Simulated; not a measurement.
# H_i (bond centre, by F) in CaZnF4 (I4_1/a), charge +1, part 2 of 2

How does the lattice of CaZnF4 (I4_1/a) respond to H_i (bond centre, by F) at charge +1, and which states lie at the filling edge? The model is a cell of 144 host atoms with 1 H put in.

Plane-wave PAW DFT, PBEsol; relaxation and single points of a defect supercell at fixed charge in a uniform background.

So far. Step 2 (Geometry, PBEsol): Among the atoms that came to bonding distance: F58–H145 1.18 Å (from 2.60).

## (3) Single point

Level of this step: plane-wave PAW DFT, PBEsol; single point of a charged defect supercell on the structure relaxed with PBEsol.

This run also reports how far each state near the gap is spread.

qp1.point/input.yaml reads:

```yaml
crystal:
  checkpoint: "../qp1.relax_smeared.run"
  host: checkpoint
total_charge: 1
basis:
  ecutwfc: 420
  xc_grid: 2
hamiltonian:
  xc: pbesol
kpoints:
  mp_grid: { grid: [1, 1, 1] }
scf:
  occupations: { method: fermi_dirac, width: 0.01 }
  max_iter: 100
output:
  forces: true
  eigenvalues: true
  charged_corrections:
    epsilon: [2.43, 2.43, 2.4]
    static_epsilon: [13.46, 13.46, 11.12]
    defect_position: [0.292424, 0.68275, 0.346653]
  eigenstates: { localisation: true }
  populations: true
  band_densities: [{ bands: [v1, v1] }, { bands: [c1, c1] }]
  write_density: true
  write_potential: true
  volumetric_format: npy
checkpoint:
  read: "../qp1.relax_smeared.run"
  write: "../qp1.point.run"
  compress: false
  write_wavefunctions: false
  write_every: 100000
```

Run with:

```
$ dft run input.yaml --threads 4 --pin off --max-ram 15073MiB --backend cpu --events-out ev --progress --plain --runs-dir out
```

Numbers of over 12 decimals in the logs are rounded to 6 here.

The program printed:

```text
[...]
crystal.checkpoint: the structure is that of <dir>, a `relax` run, at its step 23: its result, under pbesol at a charge of 1 e; 145 atoms read, 0 with a starting moment; crystal.structure_sha256 for this input is
[...]
Crystal: 145 atoms, lattice volume = 1818.420 Å³
Basis set: ecut = 420 eV, 35603 PW (Γ), exchange–correlation on 180×180×270 points (8 copies of the dense FFT grid, shifted against one another)
Bands: 745, of which v1, the nominal top of the filled ones, is band 600 counted from 1 (599 counted from 0)
Symmetry: 1 space group operations
[...]
k-points: 1
[...]
Stability of the state it starts from, as read at its close in the unpolarized treatment: not read negative (Ritz values of 1 − χ₀K, real part plus size of imaginary part, from 1.0 to 1.5, by its mixing steps under no symmetry)
[...]
SCF iter   1: F=—  HF=-198835.491837 eV  |F-HF|=—  |Δ(HF+E_count)|=         —  Δρ=2.62e-6  dr2=8.93e-8  ethr=2.36e-11  ⟨swp⟩=4.0  Hψ=1818  notcnv=0
[...]
SCF iter   2: F=-198835.491837 eV  HF=-198835.491837 eV  |F-HF|=1.40e-8  |Δ(HF+E_count)|=   2.42e-8  Δρ=1.18e-6  dr2=2.98e-8  ethr=7.44e-12  ⟨swp⟩=8.0  Hψ=4513  notcnv=0
SCF 1 converged in 2 iterations: F = -198835.491837 eV  dr2 = 2.98e-8
[...]
SCF converged after 2 iterations
Free energy (F): -198835.491837 eV
[...]
Internal energy: -198835.491837 eV  (E = F + TS)
E sigma→0 (E₀):  -198835.491837 eV
Fermi energy:    5.783988 eV
[...]
--- Forces (eV/Å), atoms counted from 1 ---
  atom   1  Ca    -0.00004276     0.00027287     0.00004962
  atom   2  Ca     0.00043252     0.00063782    -0.00132469
  [... 40 atoms left out ...]
  atom  43  F      0.00060797     0.00055014     0.00133044
  [... 3 atoms left out ...]
  atom  47  F     -0.00127330     0.00140714    -0.00168539
  atom  48  F     -0.00477811    -0.00227282     0.00113021
  [... 3 atoms left out ...]
  atom  52  Zn     0.00317523    -0.00142309     0.00035113
  [... 1 atom left out ...]
  atom  54  F      0.00233772     0.00413692     0.00494343
  [... 1 atom left out ...]
  atom  56  F     -0.00040600    -0.00013439    -0.00026203
  atom  57  F      0.00111606     0.00040546    -0.00145985
  atom  58  F     -0.00549227     0.00612224    -0.00157142
  [... 63 atoms left out ...]
  atom 122  Ca    -0.00076097    -0.00034495     0.00048881
  [... 22 atoms left out ...]
  atom 145  H      0.00137395    -0.00654017    -0.00446172
  max |Σ_I F_I| component: 1.30e-4 eV/Å
[...]
F Makov-Payne    = n/a  (the rows are of the electrons' constant alone; dft place-levels tells what screens the charge)
[...]
--- Band table (eV) ---
[...]
--- Löwdin populations: 145 sites ---
  site symbol       q [e]
     0     Ca      8.2670
     1     Ca      8.2677
  [... 40 atoms left out ...]
    42      F      7.7367
  [... 3 atoms left out ...]
    46      F      7.7335
    47      F      7.7199
  [... 3 atoms left out ...]
    51     Zn     10.4610
  [... 1 atom left out ...]
    53      F      7.5446
  [... 1 atom left out ...]
    55      F      7.7303
    56      F      7.7262
    57      F      7.5722
  [... 63 atoms left out ...]
   121     Ca      8.2608
  [... 22 atoms left out ...]
   144      H      0.5893
  spilling = 0.006970 (of n_electrons = 1200.000000)
--- Band densities, each state counted as filled ---
  window                                       electrons  max residual (eV)  cut levels
  bands: [v1, v1]                               2.000000            9.4e-10           0
  bands: [c1, c1]                               2.000000             3.8e-5           0
```

Elapsed: 68 s, on 4 threads of Arm Neoverse N1, shared host; peak memory 3.6 GiB; 4.4 min of CPU time.

States next to the filling edge at the first k-point, on the run's own zero (eigenstates.tsv). The participation number counts the atoms that a state is spread over, of 145; bands count from 0.

```tsv
spin	band	energy (eV)	occupation	participation	largest share on	share
both	594	3.135	2.00	25.9	Zn15	0.13
both	595	3.138	2.00	42.2	Zn99	0.07
both	596	3.141	2.00	44.9	Zn111	0.05
both	597	3.151	2.00	31.9	Zn4	0.10
both	598	3.161	2.00	26.7	Zn27	0.13
both	599	3.182	2.00	66.2	Zn3	0.04
both	600	8.384	0.00	124.0	Zn51	0.02
both	601	9.717	0.00	48.7	Zn51	0.07
both	602	9.739	0.00	57.1	Zn52	0.07
both	603	9.784	0.00	60.1	Zn111	0.05
both	604	9.797	0.00	64.3	Zn123	0.06
```

Under PBEsol at the zone centre alone, the highest filled state is spread over 66 of 145 atoms, and the lowest empty one, 5.20 eV above it, is spread over 124 of 145 atoms.

Löwdin populations of the atoms near the centre, and their excess over far atoms of the same element, which can also hold differences between inequivalent host sites (the log counts sites from 0):

```tsv
atom	distance from the centre (Å)	electrons	excess
F54	0.67	7.545	-0.186
H145	1.43	0.589	-
Zn52	1.51	10.461	0.007
F57	2.44	7.726	-0.004
F48	2.47	7.720	-0.010
F56	2.52	7.730	0.000
F43	2.56	7.737	0.006
F58	2.58	7.572	-0.158
```

Smooth density of the highest filled band in the ab plane at fractional z = 0.347, through the centre, with atoms of F and Ca and Zn within 0.45 Å of it.

Ten steps, logarithmic in the rise over the least value, from '0' (0.000 Å⁻³) to '9' (0.055 Å⁻³), each cell a mean:
```
1100001132100000000000124632100000000
0000000132100000000000012321000000000
0001110000000000000000110111000000000
0111331035321000000112221011100000000
0111231059842100000013221134300000000
1000000014543101221011110027851000112
5200000001111101453100000013553100025
6200000001331000145310000000122100015
4310000001232000012210000000136620013
1100000000110000000000000000125620001
1100001221000000000110000000013421010
1100135542100000011110012222101110011
1001248962100000001100013322100000001
0000124652000000000000001100000000000
0001111111000000000000110000000000000
0002431000000000000111342011100000000
0011321111000000000112242146400000000
3100000124411000012101001038962100023
8520000002311001236410000003664111247
8421000000000001365310000000122101379
5200000000112100122100000000147731146
2100000000124410000000000001257631011
1100011100001210000100000010135520000
1110012100000000001110123222111110000
```
Columns run along a (13.3 Å), rows up along b (13.3 Å). Atoms in or near the plane, at fractional coordinates: F at (0.18, 0.47), Ca at (0.00, 0.00), Zn at (0.25, 0.25), F at (0.33, 0.11), F at (0.49, 0.20), Ca at (0.00, 0.50), Zn at (0.24, 0.78), F at (0.31, 0.66), F at (0.48, 0.70), F at (0.67, 0.47), F at (0.57, 0.30), Ca at (0.50, 0.00), Zn at (0.75, 0.25), F at (0.83, 0.11) and more.

Smooth density of the lowest empty band in the ab plane at fractional z = 0.347, through the centre, with atoms of F and Ca and Zn within 0.45 Å of it.

Ten even steps from '0' (-0.22 × 1e-2 Å⁻³) to '9' (1.18 × 1e-2 Å⁻³), each cell a mean:
```
1211221111122222211211111111122222221
1111222111122222221111122111122222222
2111122333333222222211112222222222222
2211212444444332222211221244332222222
2221211342245432222221341244343322222
1222112333345421121222111231024432111
6212222222233321386212222343234432127
5211222212322221122112222233222222114
1111222212431122211112222222149511211
1122222221111122211122222222137411111
1112211112222222112212221111111111111
2211111111222222112311111111122222112
2211111111122222211211221111122222211
1111121111122222221111222111122222221
2111112222222222222211112222222222222
2211212333322222222211321233322222222
2212321343333222222221331233333222222
1221112320034321111122111231024322111
4112222332234321145212222343234332125
3212222222222222112211222222222222112
1112222221287212111112222221159411111
1122222221277211111122222221137311111
2122222222111111111112221111111111111
3212221111222222112221111111122222212
```
Columns run along a (13.3 Å), rows up along b (13.3 Å). Atoms in or near the plane, at fractional coordinates: F at (0.18, 0.47), Ca at (0.00, 0.00), Zn at (0.25, 0.25), F at (0.33, 0.11), F at (0.49, 0.20), Ca at (0.00, 0.50), Zn at (0.24, 0.78), F at (0.31, 0.66), F at (0.48, 0.70), F at (0.67, 0.47), F at (0.57, 0.30), Ca at (0.50, 0.00), Zn at (0.75, 0.25), F at (0.83, 0.11) and more.

Electrostatic potential energy in the ab plane at fractional z = 0.347, through the centre, with atoms of F and Ca and Zn within 0.45 Å of it. With pseudopotentials it is smooth inside the atoms' cores, unlike the true potential.

Ten even steps from '0' (-38 eV) to '9' (11 eV), each cell a mean:
```
1137897327999999862015897315999999974
7778999778999999998777899878999999998
9999999888899999999999999999999999999
9985588643479999999995369988899999999
9997578620137999999997337743368999999
9999999863236999889999999831015899998
3799999998778999202799999974224899951
0389999996468999510499999998777899961
5699999995115999987899999999942489997
8899999999757998877899999999950048887
2479999999999998621258999999997579852
0027983359999998620005895248999999840
1026884127999999863115897326999999974
7678999879999999998778899989999999998
9999999999999999999998999999999999999
9984489888999999999994369988899999999
9996368633479999999997448742358999999
9999998620037999989999999730015899998
3899999852136999512699999973225899831
0499999998778999720289999998777999950
6799999999623799987799999999832489997
7899999999710279877899999999940059877
1478999999985688631258999999997578741
0037998689999998610005897458999999740
```
Columns run along a (13.3 Å; values clipped at the 3rd and 97th percentile), rows up along b (13.3 Å). Atoms in or near the plane, at fractional coordinates: F at (0.18, 0.47), Ca at (0.00, 0.00), Zn at (0.25, 0.25), F at (0.33, 0.11), F at (0.49, 0.20), Ca at (0.00, 0.50), Zn at (0.24, 0.78), F at (0.31, 0.66), F at (0.48, 0.70), F at (0.67, 0.47), F at (0.57, 0.30), Ca at (0.50, 0.00), Zn at (0.75, 0.25), F at (0.83, 0.11) and more.

From the caveats of place-levels on the PBEsol run of this state at the zone centre alone, each cut to its opening words:

- charge +1: it parts from the run at its places by a charge that spreads by about 4.6 Å along one vector (1.6 Å or more is wide), by its potential at epsilon [2.43, 2.43, [...]
- charge +1: its only k-point is the zone centre, where a defect's energies can be off by tenths of an eV or more
- charge +1: its displacements don't fall off away from the defect: farther atoms stand 0.035 Å off the host's places

## (4) Outcome

```json
{
 "charge": "+1",
 "total moment": "none, the run has no spin polarisation",
 "energy gained in the first finished relaxation of this state as set up": "9.84 eV, from the start as set up",
 "largest displacement from the places given at the start": "1.43 Å",
 "neighbours of H145": "F 1.11, F 1.18, Zn 2.36, Ca 2.39, F 2.49, F 2.58 Å",
 "highest filled state at the first k-point": "spread over 66 of 145 atoms",
 "lowest empty state at the first k-point": "5.20 eV above it, spread over 124 of 145 atoms"
}
```

**Reading.** At charge +1 the cell relaxes by 9.84 eV from its start (a figure that depends in part on that start) in its first finished relaxation; after the last one (PBEsol) atoms stand up to 1.43 Å from the places given at the start; at the first k-point the highest filled state is spread over 66 of 145 atoms and the lowest empty one lies 5.20 eV above it. place-levels (PBEsol) holds charge +1 at 0 μB. The energy fell by 9.841 eV from the randomly displaced start; against the sites as typed, H145 ends farthest off, by 1.43 Å. H145 ends 1.43 Å from where it was put, so the defect's name tells the start alone. Against a neutral run at the same places, place-levels reads the difference in charge as wide (4.58 Å where it is widest against the cell, wide from 1.64 Å); the carrier so read can be that of either run. Keep in mind: sampling at the zone centre alone can move energies of charged and open-shell states by tenths of an eV or more in cells of this size; PBEsol makes the gap too small and tends to spread out bound carriers.

[Logs are printed without paths, hosts, clocks, repeated set-up lines and the standing remarks that a program may print on its own settings, such as how far it seeks lower states.]

[Hosts, paths, dates, database ids (printed as entryN), source tags and the programs' standing remarks are cut or masked in the printed files.]

[A defect's name tells the site on which it was built; relaxed atoms can leave that site.]

[For some hosts the program warned that the k-mesh of the response run may be too coarse for force constants and the static dielectric constant; such warnings are not shown here.]
